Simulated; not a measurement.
## SnSe2 (P-3m1): energy less the reference against volume, fitted and tested on a withheld row

System: SnSe2 (P-3m1), 2 Se and 1 Sn in the cell. From the study “Phonons of SnSe2 (P-3m1) against volume”.

Method: DFT PBEsol+D3(BJ), scalar-relativistic, plane waves, PAW; PAW set soft_1. Settings shared by all rows: cutoff 420 eV. Spin-orbit coupling is left out, which can matter for the heavy elements here. The PAW files were made for PBE; the program adapts parts of them to the functional of the run, but their partial waves stay those of PBE, an approximation that was not tested in this session. Only the zone centre was solved, so an instability at another wavevector cannot show here.

Each row is one cell with its response, relaxed at fixed volume as far as symmetry leaves anything free; energies are extrapolated to zero smearing, and E0 is that at rest; shape and atoms are relaxed in each cell where symmetry leaves them free.

Results; the value marked ? is withheld:

| volume (Å³/atom) | energy less the reference (meV/atom) |
| --- | --- |
| 21.519 | 38.26 |
| 21.997 | 22.60 |
| 22.475 | 12.16 |
| 22.954 | 4.98 |
| 23.432 | 1.14 |
| 23.671 | 0.30 |
| 23.91 | 0.00 |
| 24.388 | ? |
| 24.866 | 4.34 |
| 25.345 | 9.06 |

Choose a law, fit it, and give the withheld energy less the reference (volume = 24.388 Å³/atom).

**Law.** Energy against volume follows the Birch–Murnaghan form, which is a polynomial in the Eulerian strain: third order, a cubic in t = (V/23.671)^(−2/3) − 1. In symbols, E = c0 + c1 t + c2 t² + c3 t³, with energy less the reference in meV/atom.

**Fit.** Least squares on 9 rows gives c0 = 0.28898, c1 = 79.3526, c2 = 6760.84 and c3 = 12685.7.

| volume (Å³/atom) | t | computed | fit | computed − fit |
| --- | --- | --- | --- | --- |
| 21.519 | 0.065605 | 38.26 | 38.176 | 0.084 |
| 21.997 | 0.050112 | 22.60 | 22.839 | -0.239 |
| 22.475 | 0.035169 | 12.16 | 11.994 | 0.166 |
| 22.954 | 0.020717 | 4.98 | 4.948 | 0.032 |
| 23.432 | 0.0067883 | 1.14 | 1.143 | -0.003 |
| 23.671 | 0 | 0.30 | 0.289 | 0.011 |
| 23.91 | -0.006675 | 0.00 | 0.057 | -0.057 |
| 24.866 | -0.032301 | 4.34 | 4.352 | -0.012 |
| 25.345 | -0.044532 | 9.06 | 9.042 | 0.018 |

The slope vanishes at t = -0.005969, so the minimum lies at V = 23.671 × (1 + t)^(−3/2) = 23.88 Å³/atom. There B = V d²E/dV² = (4/9)(1 + t)² (d²E/dt²) / V = 38.5 GPa.

**Prediction.** At volume = 24.388 Å³/atom, t = -0.019697, so the law predicts 1.252 meV/atom. The computed value is 1.16 meV/atom, 0.092 below the prediction. The row lies between fitted rows, so this is an interpolation. The miss is about equal to the rms residual of the fit, 0.104.

Wall times in the study that this comes from, which may hold more runs than are used here (PBEsol+D3(BJ), SnSe2, 3 atoms, cutoff 420 eV), all on 4 threads of Arm Neoverse V2, shared host:

| run | k-mesh | runs | wall time |
| --- | --- | --- | --- |
| cell relaxation | 6×6×4 | 1 | 4.7 s |
| cell relaxation | 12×12×6 | 11 | 9.5 to 26 s each |
| DFPT phonons | 12×12×6 | 10 | 43 to 51 s each |

[Hosts, paths, dates, database ids (printed as entryN), source tags and the programs' standing remarks are cut or masked in the printed files.]
